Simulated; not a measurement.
# Charge state +1 of V_F (site 2) in K3LuF6 (P2_1/c)

How does the lattice of K3LuF6 (P2_1/c) respond to V_F (site 2) at charge +1, and which states lie at the filling edge? The model is a cell of 60 host atoms with 1 F taken out.

Method: plane-wave PAW DFT, PBEsol and r2SCAN; relaxation and single points of a defect supercell at fixed charge in a uniform background.

### 1. Starting point

The cell holds 59 atoms: 18 K, 6 Lu and 35 F. Its edges and angles: a = 14.077 Å, b = 9.014 Å, c = 10.807 Å, α = 66.9°, β = 120.1°, γ = 106.3°. It derives from K3LuF6 (space group P2_1/c). Nearest the centre at fractional (0.348, 0.591, 0.222): Lu23 at 2.13 Å, K7 at 2.62 Å, K5 at 2.62 Å, K13 at 2.67 Å, F55 at 2.97 Å, F34 at 2.98 Å, F57 at 3.05 Å, F32 at 3.05 Å. The cell carries charge +1.

The host's dielectric constants go in as inputs: (2.05, 2.05, 2.03) for the electrons alone, principal values (6.91, 7.70, 17.26) with the ions, computed on the host (DFPT, PBEsol).

The cell's shortest repeat is 9.0 Å.

### 2. Geometry, PBEsol

Each atom starts 0.05 Å or so off its site in a random direction. Forces are taken at one point at (¼, ¼, ¼). The cell holds 1 electron fewer than the neutral one, with a uniform background that keeps it neutral on the whole.

File qp1.relax/input.yaml:

```yaml
crystal:
  lattice:
    - [12.48474563, 6.50322292, -0.01484715]
    - [-6.24237281, 6.50322292, 0.00742358]
    - [-6.10451558, 0.0, 8.91719034]
  atoms:
    - { symbol: K, position: [0.0, 0.5, 0.0] }
    - { symbol: K, position: [0.33333333, 0.16666667, 0.0] }
    - { symbol: K, position: [0.66666667, 0.83333333, 0.0] }
    - { symbol: K, position: [0.16666667, 0.83333333, 0.5] }
    - { symbol: K, position: [0.5, 0.5, 0.5] }
    - { symbol: K, position: [0.83333333, 0.16666667, 0.5] }
    - { symbol: K, position: [0.25926035, 0.79369452, 0.24338091] }
    - { symbol: K, position: [0.59259369, 0.46036118, 0.24338091] }
    - { symbol: K, position: [0.92592702, 0.12702785, 0.24338091] }
    - { symbol: K, position: [0.07407298, 0.87297215, 0.75661909] }
    - { symbol: K, position: [0.40740631, 0.53963882, 0.75661909] }
    - { symbol: K, position: [0.74073965, 0.20630548, 0.75661909] }
    - { symbol: K, position: [0.27604289, 0.27691198, 0.25661909] }
    - { symbol: K, position: [0.60937623, 0.94357864, 0.25661909] }
    - { symbol: K, position: [0.94270956, 0.61024531, 0.25661909] }
    - { symbol: K, position: [0.05729044, 0.38975469, 0.74338091] }
    - { symbol: K, position: [0.39062377, 0.05642136, 0.74338091] }
    - { symbol: K, position: [0.72395711, 0.72308802, 0.74338091] }
    - { symbol: Lu, position: [0.16666667, 0.33333333, 0.5] }
    - { symbol: Lu, position: [0.5, 0.0, 0.5] }
    - { symbol: Lu, position: [0.83333333, 0.66666667, 0.5] }
    - { symbol: Lu, position: [0.0, 0.0, 0.0] }
    - { symbol: Lu, position: [0.33333333, 0.66666667, 0.0] }
    - { symbol: Lu, position: [0.66666667, 0.33333333, 0.0] }
    - { symbol: F, position: [0.17305622, 0.59188997, 0.4246761] }
    - { symbol: F, position: [0.50638956, 0.25855664, 0.4246761] }
    - { symbol: F, position: [0.83972289, 0.92522331, 0.4246761] }
    - { symbol: F, position: [0.16027711, 0.07477669, 0.5753239] }
    - { symbol: F, position: [0.49361044, 0.74144336, 0.5753239] }
    - { symbol: F, position: [0.82694378, 0.40811003, 0.5753239] }
    - { symbol: F, position: [0.17024124, 0.09470495, 0.0753239] }
    - { symbol: F, position: [0.50357457, 0.76137162, 0.0753239] }
    - { symbol: F, position: [0.83690791, 0.42803829, 0.0753239] }
    - { symbol: F, position: [0.16309209, 0.57196171, 0.9246761] }
    - { symbol: F, position: [0.49642543, 0.23862838, 0.9246761] }
    - { symbol: F, position: [0.82975876, 0.90529505, 0.9246761] }
    - { symbol: F, position: [0.11139084, 0.32784885, 0.27833662] }
    - { symbol: F, position: [0.44472417, -0.00548449, 0.27833662] }
    - { symbol: F, position: [0.77805751, 0.66118218, 0.27833662] }
    - { symbol: F, position: [0.22194249, 0.33881782, 0.72166338] }
    - { symbol: F, position: [0.55527583, 1.00548449, 0.72166338] }
    - { symbol: F, position: [0.88860916, 0.67215115, 0.72166338] }
    - { symbol: F, position: [0.01476895, 0.92447074, 0.22166338] }
    - { symbol: F, position: [0.34810228, 0.5911374, 0.22166338] }
    - { symbol: F, position: [0.68143562, 0.25780407, 0.22166338] }
    - { symbol: F, position: [0.31856438, 0.74219593, 0.77833662] }
    - { symbol: F, position: [0.65189772, 0.4088626, 0.77833662] }
    - { symbol: F, position: [0.98523105, 0.07552926, 0.77833662] }
    - { symbol: F, position: [-0.0010735, 0.32239828, 0.45068162] }
    - { symbol: F, position: [0.33225984, 0.98906495, 0.45068162] }
    - { symbol: F, position: [0.66559317, 0.65573161, 0.45068162] }
    - { symbol: F, position: [0.33440683, 0.34426839, 0.54931838] }
    - { symbol: F, position: [0.66774016, 0.01093505, 0.54931838] }
    - { symbol: F, position: [1.0010735, 0.67760172, 0.54931838] }
    - { symbol: F, position: [0.04862335, 0.77270143, 0.04931838] }
    - { symbol: F, position: [0.38195669, 0.4393681, 0.04931838] }
    - { symbol: F, position: [0.71529002, 0.10603476, 0.04931838] }
    - { symbol: F, position: [0.28470998, 0.89396524, 0.95068162] }
    - { symbol: F, position: [0.61804331, 0.5606319, 0.95068162] }
    - { symbol: F, position: [0.95137665, 0.22729857, 0.95068162] }
  supercell: [1, 1, 1]
  defects: [{ vacancy: 43 }]
total_charge: 1
basis:
  ecutwfc: 420
  xc_grid: 2
hamiltonian:
  xc: pbesol
kpoints:
  mp_grid: { grid: [1, 1, 1], shift: [0.25, 0.25, 0.25] }
scf:
  occupations: { method: fixed }
  max_iter: 80
output:
  forces: true
  charged_corrections:
    epsilon: [2.05, 2.05, 2.03]
    static_epsilon: [[8.0, 0.0, -3.17], [0.0, 7.7, 0.0], [-3.17, 0.0, 16.17]]
relax:
  f_tol: 0.02
  max_steps: 80
  random_displacement: { amplitude: 0.05, seed: 4717 }
checkpoint:
  write: "../qp1.relax.run"
  compress: false
  write_wavefunctions: true
  write_every: 100000
```

Command:

```console
> dft run input.yaml --threads 4 --pin off --max-ram 7536MiB --backend cpu --events-out ev --progress --plain --runs-dir out
```

Numbers of over 12 decimals in the logs are rounded to 6 here.

Output:

```text
[... repeated set-up lines and file paths are left out, and long positions are rounded to six places ...]
Engine: dft, aarch64-unknown-linux-gnu
Pseudopotentials: kind: paw
Pseudopotential: K, paw, valence charge 9, recommended cutoff 420 eV (normal), K.paw
Pseudopotential: Lu, paw, valence charge 25, recommended cutoff 420 eV (normal), Lu.paw
Pseudopotential: F, paw, valence charge 7, recommended cutoff 420 eV (normal), F.paw
Functional definition: PBEsol
  exchange = pbesol_x
  correlation = pbesol_c
Crystal: 59 atoms, lattice volume = 1085.110 Å³
Basis set: ecut = 420 eV, 21221 PW (Γ), exchange–correlation on 192×128×150 points (8 copies of the dense FFT grid, shifted against one another)
Bands: 337, of which v1, the nominal top of the filled ones, is band 278 counted from 1 (277 counted from 0)
Symmetry: 1 space group operations
k-points: 1
Non-local potential: K, projectors of the file, l = 0: 3, l = 1: 2, l = 2: 2
Non-local potential: Lu, projectors of the file, l = 0: 3, l = 1: 2, l = 2: 2, l = 3: 3
Non-local potential: F, projectors of the file, l = 0: 2, l = 1: 2, l = 2: 1
PAW form: soft (Blöchl's): semilocal exchange-correlation on the pseudo side does not see the compensation charge
PAW frozen core: K, regenerated for the run's functional, and the local potential with it (the file was generated under x = pbe(κ = 0.804, μ = 0.219515), c = pbe(β = 0.066725))
PAW frozen core: Lu, regenerated for the run's functional, and the local potential with it (the file was generated under x = pbe(κ = 0.804, μ = 0.219515), c = pbe(β = 0.066725))
PAW frozen core: F, regenerated for the run's functional, and the local potential with it (the file was generated under x = pbe(κ = 0.804, μ = 0.219515), c = pbe(β = 0.066725))
PAW one-centre angular grid: K, 110 points (default); XC on 64 Gauss nodes
PAW one-centre angular grid: Lu, 590 points (default); XC on 64 Gauss nodes
PAW one-centre angular grid: F, 110 points (default); XC on 64 Gauss nodes
Initial density: superposition of atomic densities (neutral atoms scaled as one to the charged cell's electrons: chi_scale 0, normalization atom), corrected by the library's trained network
Initial wavefunctions: pseudopotential atomic-orbital guess
Functional: x = pbesol(κ = 0.804, μ = 0.123457), c = pbesol(β = 0.046)
SCF iter   1: F=—  HF=-143073.331550 eV  |F-HF|=—  |Δ(HF+E_count)|=         —  Δρ=8.99e-3  dr2=1.13e0  ethr=1.77e-3  ⟨swp⟩=5.0  Hψ=1036  notcnv=0  defer=56
preconditioner: auto → Resta (q_TF=auto, 2.441 Å⁻¹)  ε∞=3.3  [insulator: Δε(μ)=4.105 eV  Ē_g=17.205 eV  n_scr=270 (ndim 8)  ℏωp=26.3 eV  f_vac=0.208  ε∞_Penn≈3.3]
SCF iter   2: F=—  HF=-143073.064242 eV  |F-HF|=—  |Δ(HF+E_count)|=   2.67e-1  Δρ=2.83e-3  dr2=2.65e-1  ethr=2.02e-4  ⟨swp⟩=3.0  Hψ=523  notcnv=0  defer=57
SCF iter   3: F=—  HF=-143073.005182 eV  |F-HF|=—  |Δ(HF+E_count)|=   5.91e-2  Δρ=1.82e-3  dr2=1.25e-1  ethr=4.76e-5  ⟨swp⟩=3.0  Hψ=487  notcnv=0  defer=57
SCF iter   4: F=—  HF=-143072.992452 eV  |F-HF|=—  |Δ(HF+E_count)|=   1.27e-2  Δρ=1.40e-3  dr2=2.87e-2  ethr=2.25e-5  ⟨swp⟩=3.0  Hψ=565  notcnv=0  defer=57
SCF iter   5: F=—  HF=-143072.992918 eV  |F-HF|=—  |Δ(HF+E_count)|=   4.66e-4  Δρ=4.81e-4  dr2=5.31e-3  ethr=5.17e-6  ⟨swp⟩=3.0  Hψ=628  notcnv=0  defer=57
SCF iter   6: F=—  HF=-143072.995576 eV  |F-HF|=—  |Δ(HF+E_count)|=   2.66e-3  Δρ=1.39e-4  dr2=4.01e-4  ethr=9.54e-7  ⟨swp⟩=4.0  Hψ=560  notcnv=0  defer=57
SCF iter   7: F=—  HF=-143072.996437 eV  |F-HF|=—  |Δ(HF+E_count)|=   8.60e-4  Δρ=1.07e-4  dr2=1.14e-4  ethr=7.21e-8  ⟨swp⟩=3.0  Hψ=676  notcnv=0  defer=57
SCF iter   8: F=—  HF=-143072.996540 eV  |F-HF|=—  |Δ(HF+E_count)|=   1.04e-4  Δρ=5.37e-5  dr2=3.10e-5  ethr=2.04e-8  ⟨swp⟩=3.0  Hψ=681  notcnv=0  defer=57
SCF iter   9: F=-143072.996559 eV  HF=-143072.996558 eV  |F-HF|=7.02e-7  |Δ(HF+E_count)|=   1.77e-5  Δρ=2.78e-5  dr2=5.92e-6  ethr=1.80e-9  ⟨swp⟩=5.0  Hψ=1431  notcnv=0
SCF 1 converged in 9 iterations: F = -143072.996559 eV  dr2 = 5.92e-6
  greatest PAW one-centre occupation: 0.998 electrons in one spin orbital (limit 2), on the Lu atom at site 20 (counted from 0), in its partial waves of l = 0
relax step   1: F+E_penalty+E_count = -143072.99655852 eV  Δ(F+E_penalty+E_count) = +0.000e0 eV  max|allowed force component| = 2.951e0 eV/Å  Δτ_max = 0.0000 Å  (9 SCF iters, dr2 threshold 1.00e-5 eV, accepted)
[... the SCF cycles and remarks between the steps are left out from here to the last step ...]
relax step   2: F+E_penalty+E_count = -143074.09638508 eV  Δ(F+E_penalty+E_count) = -1.100e0 eV  max|allowed force component| = 5.127e-1 eV/Å  Δτ_max = 0.1946 Å  (8 SCF iters, dr2 threshold 1.00e-4 eV, accepted)
relax step   3: F+E_penalty+E_count = -143074.33238254 eV  Δ(F+E_penalty+E_count) = -2.360e-1 eV  max|allowed force component| = 1.752e-1 eV/Å  Δτ_max = 0.2000 Å  (8 SCF iters, dr2 threshold 1.64e-5 eV, accepted)
relax step   4: F+E_penalty+E_count = -143074.40307033 eV  Δ(F+E_penalty+E_count) = -7.069e-2 eV  max|allowed force component| = 6.608e-2 eV/Å  Δτ_max = 0.2000 Å  (9 SCF iters, dr2 threshold 1.92e-6 eV, accepted)
relax step   5: F+E_penalty+E_count = -143074.42263828 eV  Δ(F+E_penalty+E_count) = -1.957e-2 eV  max|allowed force component| = 1.868e-2 eV/Å  Δτ_max = 0.1441 Å  (9 SCF iters, dr2 threshold 5.10e-7 eV, accepted)
relax step   6: F+E_penalty+E_count = -143074.42263847 eV  Δ(F+E_penalty+E_count) = -1.924e-7 eV  max|allowed force component| = 1.868e-2 eV/Å  Δτ_max = 0.0000 Å  (3 SCF iters, accepted)
relax step   7: F+E_penalty+E_count = -143074.42456502 eV  Δ(F+E_penalty+E_count) = -1.927e-3 eV  max|allowed force component| = 2.444e-2 eV/Å  Δτ_max = 0.0625 Å  (10 SCF iters, accepted)
relax step   8: F+E_penalty+E_count = -143074.42584394 eV  Δ(F+E_penalty+E_count) = -1.279e-3 eV  max|allowed force component| = 1.246e-2 eV/Å  Δτ_max = 0.0299 Å  (7 SCF iters, dr2 threshold 5.97e-7 eV, accepted)
iter 1 solved again at ethr=5.06e-11 eV; its pass at ethr=3.10e-3 eV (dr2=2.81e-7 eV) is discarded
SCF iter   1: F=—  HF=-143074.425804 eV  |F-HF|=—  |Δ(HF+E_count)|=         —  Δρ=6.35e-6  dr2=2.83e-7  ethr=5.06e-11  ⟨swp⟩=2.0  Hψ=987  notcnv=0  defer=54
SCF iter   2: F=—  HF=-143074.425844 eV  |F-HF|=—  |Δ(HF+E_count)|=   3.96e-5  Δρ=3.43e-6  dr2=1.31e-7  ethr=5.06e-11  ⟨swp⟩=2.0  Hψ=560  notcnv=0  defer=54
SCF iter   3: F=-143074.425844 eV  HF=-143074.425844 eV  |F-HF|=7.63e-8  |Δ(HF+E_count)|=   2.21e-7  Δρ=2.29e-6  dr2=4.83e-8  ethr=1.80e-11  ⟨swp⟩=5.0  Hψ=1220  notcnv=0
SCF 9 converged in 3 iterations: F = -143074.425844 eV  dr2 = 4.83e-8
relax step   9: F+E_penalty+E_count = -143074.42584393 eV  Δ(F+E_penalty+E_count) = +5.268e-9 eV  max|allowed force component| = 1.239e-2 eV/Å  Δτ_max = 0.0000 Å  (3 SCF iters, accepted)
NSCF: frozen V_eff on 1 k-points
the band table was solved once a step of the walk had ended and its energy, with any forces and stress, was formed, with the checks that follow a solve (1464 applications of the Hamiltonian). They found nothing against the state; [...]
SCF converged after 3 iterations
Free energy (F): -143074.425844 eV
Harris-Foulkes:  -143074.425844 eV  (|F-HF|=7.63e-8)
Internal energy: -143074.425844 eV  (E = F + TS)
E sigma→0 (E₀):  -143074.425844 eV
Fermi energy:    2.551136 eV
--- Per-component energies (eV) ---
  E_band       = -3894.390050
  E_kinetic    = 14312.909087
  E_local      = -87136.159932  (includes V_loc(G=0)·N_el)
  E_nonlocal   = 6326.651813
  E_hartree    = 35697.035002
  E_xc         = -6468.271514
  E_vxc        = -8058.772180  (∫ρ·V_xc dr)
  E_paw        = -64022.318133  (= ΣΔE_a)
  E_vpaw       = -733.169799  (= ΣTr[D̂ρ^β])
  E_aug_tail   = 0.071317  (compensation charges beyond the density's cutoff)
  E_ewald      = -41794.923915
  E_core_change = 10.580431  (= ΣΔE_core)
  E_smearing   = -0.000000  (= −TS)
  E_closure    = -0.000000  (closes the sum)
  E_deformation_potential = 12.785719  (in the stress; not in F)
  Σ components = -143074.425844   (vs F -143074.425844, Δ=0.00e0)
--- Forces (eV/Å), atoms counted from 1 ---
  atom   1  K      0.00358886    -0.00299017     0.00622359
  atom   2  K      0.00633671    -0.00143771     0.00206199
  [... 2 atoms left out ...]
  atom   5  K      0.00306386     0.00047919    -0.00245731
  [... 1 atom left out ...]
  atom   7  K      0.00252684     0.00463876    -0.00332520
  [... 5 atoms left out ...]
  atom  13  K     -0.00033980     0.00469960    -0.00175900
  [... 9 atoms left out ...]
  atom  23  Lu    -0.00030602     0.00650491     0.00334505
  [... 2 atoms left out ...]
  atom  26  F     -0.00239908     0.00089383    -0.00013464
  [... 5 atoms left out ...]
  atom  32  F      0.00228044     0.00138361    -0.00146272
  [... 1 atom left out ...]
  atom  34  F     -0.00418512    -0.00940259    -0.00699570
  [... 16 atoms left out ...]
  atom  51  F      0.00100214     0.00185518    -0.00195818
  [... 3 atoms left out ...]
  atom  55  F      0.00197903    -0.00237836     0.00474351
  [... 1 atom left out ...]
  atom  57  F     -0.00133649     0.00005581     0.00021315
  [... 2 atoms left out ...]
  max |Σ_I F_I| component: 1.11e-4 eV/Å
--- Charged-cell corrections in eV (Makov–Payne, q = +1.000 e, ε = [[8.000, 0.000, -3.170], [0.000, 7.700, 0.000], [-3.170, 0.000, 16.170]]) ---
  F (periodic)     = -143074.425844  (uncorrected; the corrections below are reported, never added to it)
  E_corr1          = +0.191189  (monopole, q²α_M/2ε̄L, of the cell on which ε is isotropic)
  F Makov-Payne    = -143074.234655  (F + E_corr1; no measured alignment; for a localised charge, not one spread in a band: unchecked)
  no potential alignment in this run, which stands beside a crystal: run the host's input off dft write-host-input, and read the two finished runs by dft place-levels (neither reads a slab, a wire or a sheet, whose cell leaves a vacuum)
--- Band table (eV) ---
  k-point 0: bands = ["-50.1688", "-49.4958", "-49.4355", "-49.4015", [... 329 left out ...] "12.4108", "12.4493", "12.4911", "12.5316"]
--- Relaxed structure (9 steps of the walk, 9 accepted, 0 SCFs on fresh bases) ---
  F+E_penalty+E_count = -143074.42584393 eV   max|allowed force component| = 1.239e-2 eV/Å
  atoms:
    - { symbol: K, position: [-0.005349, 0.498480, -0.003110] }
    - { symbol: K, position: [0.334731, 0.171799, -0.002108] }
    [... 2 atoms left out ...]
    - { symbol: K, position: [0.511666, 0.494834, 0.507481] }
    [... 1 atom left out ...]
    - { symbol: K, position: [0.253271, 0.813054, 0.243323] }
    [... 5 atoms left out ...]
    - { symbol: K, position: [0.263657, 0.257135, 0.257933] }
    [... 9 atoms left out ...]
    - { symbol: Lu, position: [0.330635, 0.670067, -0.021973] }
    [... 2 atoms left out ...]
    - { symbol: F, position: [0.511926, 0.255627, 0.437705] }
    [... 5 atoms left out ...]
    - { symbol: F, position: [0.498982, 0.745886, 0.090041] }
    [... 1 atom left out ...]
    - { symbol: F, position: [0.167131, 0.566223, 0.932829] }
    [... 16 atoms left out ...]
    - { symbol: F, position: [0.330974, 0.359411, 0.522456] }
    [... 3 atoms left out ...]
    - { symbol: F, position: [0.374848, 0.435464, 0.099406] }
    [... 1 atom left out ...]
    - { symbol: F, position: [0.287335, 0.855160, 1.002179] }
    [... 2 atoms left out ...]
```

It took 3.1 min on 4 threads of Arm Neoverse V1, shared host; peak memory 2.3 GiB; 12 min of CPU time.

Step by step:

| step | energy less that of the first step (eV) | largest force component (eV/Å) |
| --- | --- | --- |
| 1 | 0.0000 | 2.9512 |
| 2 | -1.0998 | 0.5127 |
| 3 | -1.3358 | 0.1752 |
| 4 | -1.4065 | 0.0661 |
| 5 | -1.4261 | 0.0187 |
| 6 | -1.4261 | 0.0187 |
| 7 | -1.4280 | 0.0244 |
| 8 | -1.4293 | 0.0125 |
| 9 | -1.4293 | 0.0124 |

The atoms that moved most (Å, from the sites as typed, ahead of the random displacement):

| atom | dx | dy | dz | length |
| --- | --- | --- | --- | --- |
| F55 | -0.369 | -0.072 | 0.447 | 0.584 |
| F57 | -0.038 | -0.235 | 0.459 | 0.518 |
| K17 | 0.129 | 0.206 | -0.222 | 0.329 |
| K11 | 0.133 | 0.068 | -0.254 | 0.294 |
| F51 | 0.028 | 0.076 | -0.239 | 0.252 |
| F28 | 0.055 | 0.136 | 0.192 | 0.241 |
| F29 | 0.117 | -0.010 | -0.192 | 0.225 |
| K13 | -0.038 | -0.209 | 0.012 | 0.213 |

The largest force component ends at 0.0124 eV/Å, within the tolerance of 0.02 eV/Å. The energy fell by 1.43 eV, counted from the randomly displaced start.

The atoms nearest to the centre after the run:

| atom | distance (Å) |
| --- | --- |
| Lu23 | 2.341 |
| F55 | 2.471 |
| F57 | 2.589 |
| K5 | 2.735 |
| K7 | 2.832 |
| K13 | 2.857 |
| F32 | 2.880 |
| F34 | 2.921 |

(Part 1 of 2 ends here.)

[Logs are printed without paths, hosts, clocks, repeated set-up lines and the standing remarks that a program may print on its own settings, such as how far it seeks lower states.]

[Hosts, paths, dates, database ids (printed as entryN), source tags and the programs' standing remarks are cut or masked in the printed files.]

[A defect's name tells the site on which it was built; relaxed atoms can leave that site.]

[For some hosts the program warned that the k-mesh of the response run may be too coarse for force constants and the static dielectric constant; such warnings are not shown here.]
